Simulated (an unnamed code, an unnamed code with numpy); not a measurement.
# Strain and the band edges of SiO2, part 2 of 2

What does a small strain do to the gap and valleys of SiO2? The cell was relaxed beforehand at this level; its volume lies 1.9 % over that of the starting entry.

unnamed code; DFT PBEsol, scalar-relativistic, plane waves, PAW; PAW set soft_1.

So far. Step 5 (Strained cell: uniform, -0.5 %): The pressure is 0.38 GPa.

### 10. Strained cell: along z, +0.5 %

A stretch along z gives the potentials and stresses for that axis.

The cell differs from the one that the last finished run ended in (b 5.057 → 5.082 Å, c 5.057 → 5.082 Å).

File input.yaml:

```yaml
crystal:
  lattice:
    - [8.3321150503, 0.0, 0.0]
    - [0.0, 4.4158591346, 2.5162232527]
    - [0.0, -4.4158591346, 2.5162232527]
  atoms:
    - { symbol: Si, position: [0.9373488857, 0.6691765983, 0.3398684996] }
    - { symbol: Si, position: [0.4373488857, 0.3398684996, 0.6691765983] }
    - { symbol: Si, position: [0.5626511143, 0.6691765983, 0.3398684996] }
    - { symbol: Si, position: [0.0626511143, 0.3398684996, 0.6691765983] }
    - { symbol: O, position: [0.0, 0.6023488593, 0.6023488593] }
    - { symbol: O, position: [0.5417418945, 0.0313626782, 0.4637983089] }
    - { symbol: O, position: [0.25, 0.2628445502, 0.5780505512] }
    - { symbol: O, position: [0.4582581055, 0.4637983089, 0.0313626782] }
    - { symbol: O, position: [0.75, 0.5780505512, 0.2628445502] }
    - { symbol: O, position: [0.0417418945, 0.4637983089, 0.0313626782] }
    - { symbol: O, position: [0.5, 0.6023488593, 0.6023488593] }
    - { symbol: O, position: [0.9582581055, 0.0313626782, 0.4637983089] }
kpoints:
  mp_grid: { grid: [2, 4, 4] }
hamiltonian:
  xc: pbesol
  pseudopotentials: { kind: paw, paw: { folder: soft_1 }, xc_functional: pbe }
scf:
  occupations: { method: gaussian, width: 0.01 }
  n_extra_bands: 11
output:
  forces: true
  stress: true
  eigenvalues: true
  eigenstates: { kpoints: [[0.0, 0.0, 0.0], [0.0, 0.0, 0.0]] }
  write_potential: true
  volumetric_format: npy
basis:
  ecutwfc: 600.0
relax:
  adjacent_minimum: "off"
  f_tol: 0.002
  max_steps: 30
```

Launch:

```
dft run input.yaml --threads 8 --pin off --max-ram 16384MiB --backend cpu --events-out ev --progress --plain --runs-dir out
```

The job ended after 12 s (8 threads of Arm Neoverse V2, shared host; peak memory 0.88 GiB).

From the run's Fermi level; bands 1 to 32 are filled. Levels at the listed points:

| k1 | k2 | k3 | band 30 (eV) | band 31 (eV) | band 32 (eV) | band 33 (eV) | band 34 (eV) | band 35 (eV) |
| --- | --- | --- | --- | --- | --- | --- | --- | --- |
| 0 | 0 | 0 | -3.17 | -2.947 | -2.845 | 2.845 | 5.039 | 5.836 |
| 0 | 0 | 0 | -3.17 | -2.947 | -2.845 | 2.845 | 5.039 | 5.836 |

The relaxation ends 0.3 meV an atom lower, with a largest force component of 1.2e-4 eV/Å.

### 11. Strained cell: along z, -0.5 %

The cell differs from the one that the last finished run ended in (b 5.082 → 5.070 Å, c 5.082 → 5.070 Å, α 120.6 → 121.1°).

Changes to input.yaml since step 10:

```diff
@@ -3,4 +3,4 @@
     - [8.3321150503, 0.0, 0.0]
-    - [0.0, 4.4158591346, 2.5162232527]
-    - [0.0, -4.4158591346, 2.5162232527]
+    - [0.0, 4.4158591346, 2.4911862054]
+    - [0.0, -4.4158591346, 2.4911862054]
   atoms:
```

Elapsed: 12 s, on 8 threads; peak memory 0.88 GiB.

From the run's Fermi level; bands 1 to 32 are filled. Levels at the listed points:

| k1 | k2 | k3 | band 30 (eV) | band 31 (eV) | band 32 (eV) | band 33 (eV) | band 34 (eV) | band 35 (eV) |
| --- | --- | --- | --- | --- | --- | --- | --- | --- |
| 0 | 0 | 0 | -3.199 | -2.962 | -2.854 | 2.854 | 5.084 | 5.848 |
| 0 | 0 | 0 | -3.199 | -2.962 | -2.854 | 2.854 | 5.084 | 5.848 |

The relaxation ends 0.3 meV an atom lower, with a largest force component of 1.0e-4 eV/Å.

### 12. Deformation potentials

Levels of different cells share no zero. Differences between bands need none; single edges are taken against the potential at the nuclei.

This step: DFT PBEsol, scalar-relativistic, plane waves, PAW; PAW set soft_1 (unnamed code with numpy post-processing).

Numbers from this step:

```yaml
modulus_for_uniform_scaling_voigt: 24.8 GPa
conduction_volume_potential: -0.267 eV, from the electrostatic potential at the nuclei
valence_volume_potential: 2.07 eV, from the electrostatic potential at the nuclei
longitudinal_constants: 84.8, 70.8, 65.2 GPa, along x, y and z of the run's Cartesian frame, ions relaxed
effective_acoustic_potentials: 0.35, 2.24 eV, electrons and holes, as the scattering model takes them: the volume part, with a shear part where a uniaxial potential or b and d were obtained; below cubic symmetry the r.m.s. over the strain directions that were run, each counted once
bulk_modulus: 22.9 GPa
volume_deformation_potential_of_the_gap: -2.337 eV, dE_gap/dlnV
pressure_coefficient_of_the_gap: 98.8 meV/GPa
```

Central differences at +-0.005; hydro per unit volume strain; mean over a degenerate set; potential at the nuclei: smooth potential under a Gaussian of 0.2 Å, mean over atoms; neither reference gives absolute potentials. Deformation, by row:

| strain | band | point | kx (Å⁻¹) | ky (Å⁻¹) | kz (Å⁻¹) | dE/d(strain), from the electrostatic potential at the nuclei (eV) | the same from the deepest semicore band (eV) | lowest branch less the mean (eV) | highest branch less the mean (eV) |
| --- | --- | --- | --- | --- | --- | --- | --- | --- | --- |
| hydro | conduction | Γ | 0 | 0 | 0 | -0.267 | - | - | - |
| hydro | valence | Γ | 0 | 0 | 0 | 2.07 | - | - | - |
| xx | conduction | Γ | 0 | 0 | 0 | -0.15 | - | - | - |
| xx | valence | Γ | 0 | 0 | 0 | 3.17 | - | - | - |
| yy | conduction | Γ | 0 | 0 | 0 | -0.584 | - | - | - |
| yy | valence | Γ | 0 | 0 | 0 | 1.47 | - | - | - |
| zz | conduction | Γ | 0 | 0 | 0 | -0.051 | - | - | - |
| zz | valence | Γ | 0 | 0 | 0 | 1.705 | - | - | - |

One per cent more volume, by uniform scaling, moves the gap of 5.70 eV by -23 meV.

### 13. Results

| Quantity | Value |
| --- | --- |
| modulus for uniform scaling (Voigt) | 24.8 GPa |
| conduction volume potential | -0.267 eV, from the electrostatic potential at the nuclei |
| valence volume potential | 2.07 eV, from the electrostatic potential at the nuclei |
| longitudinal constants | 84.8, 70.8, 65.2 GPa, along x, y and z of the run's Cartesian frame, ions relaxed |
| effective acoustic potentials | 0.35, 2.24 eV, electrons and holes, as the scattering model takes them: the volume part, with a shear part where a uniaxial potential or b and d were obtained; below cubic symmetry the r.m.s. over the strain directions that were run, each counted once |
| bulk modulus | 22.9 GPa |
| volume deformation potential of the gap | -2.337 eV, dE_gap/dlnV |
| pressure coefficient of the gap | 98.8 meV/GPa |

**Reading.** The gap changes by -2.34 eV per unit of uniform volume strain, and by 99 meV per GPa of hydrostatic pressure. Uniform shrinking of the cell opens the gap. Differences between bands need no reference. Shifts of a single edge depend on the reference, and the one used here is not absolute. The PAW files were made for PBE, whichever functional acts on the valence electrons.

[Launcher and loader lines and one remark on files are left out of these logs.]

[Logs are printed without paths, hosts, clocks, repeated set-up lines and the standing remarks that a program may print on its own settings, such as how far it seeks lower states.]

[Hosts, paths, dates, database ids (printed as entryN), source tags and the programs' standing remarks are cut or masked in the printed files.]
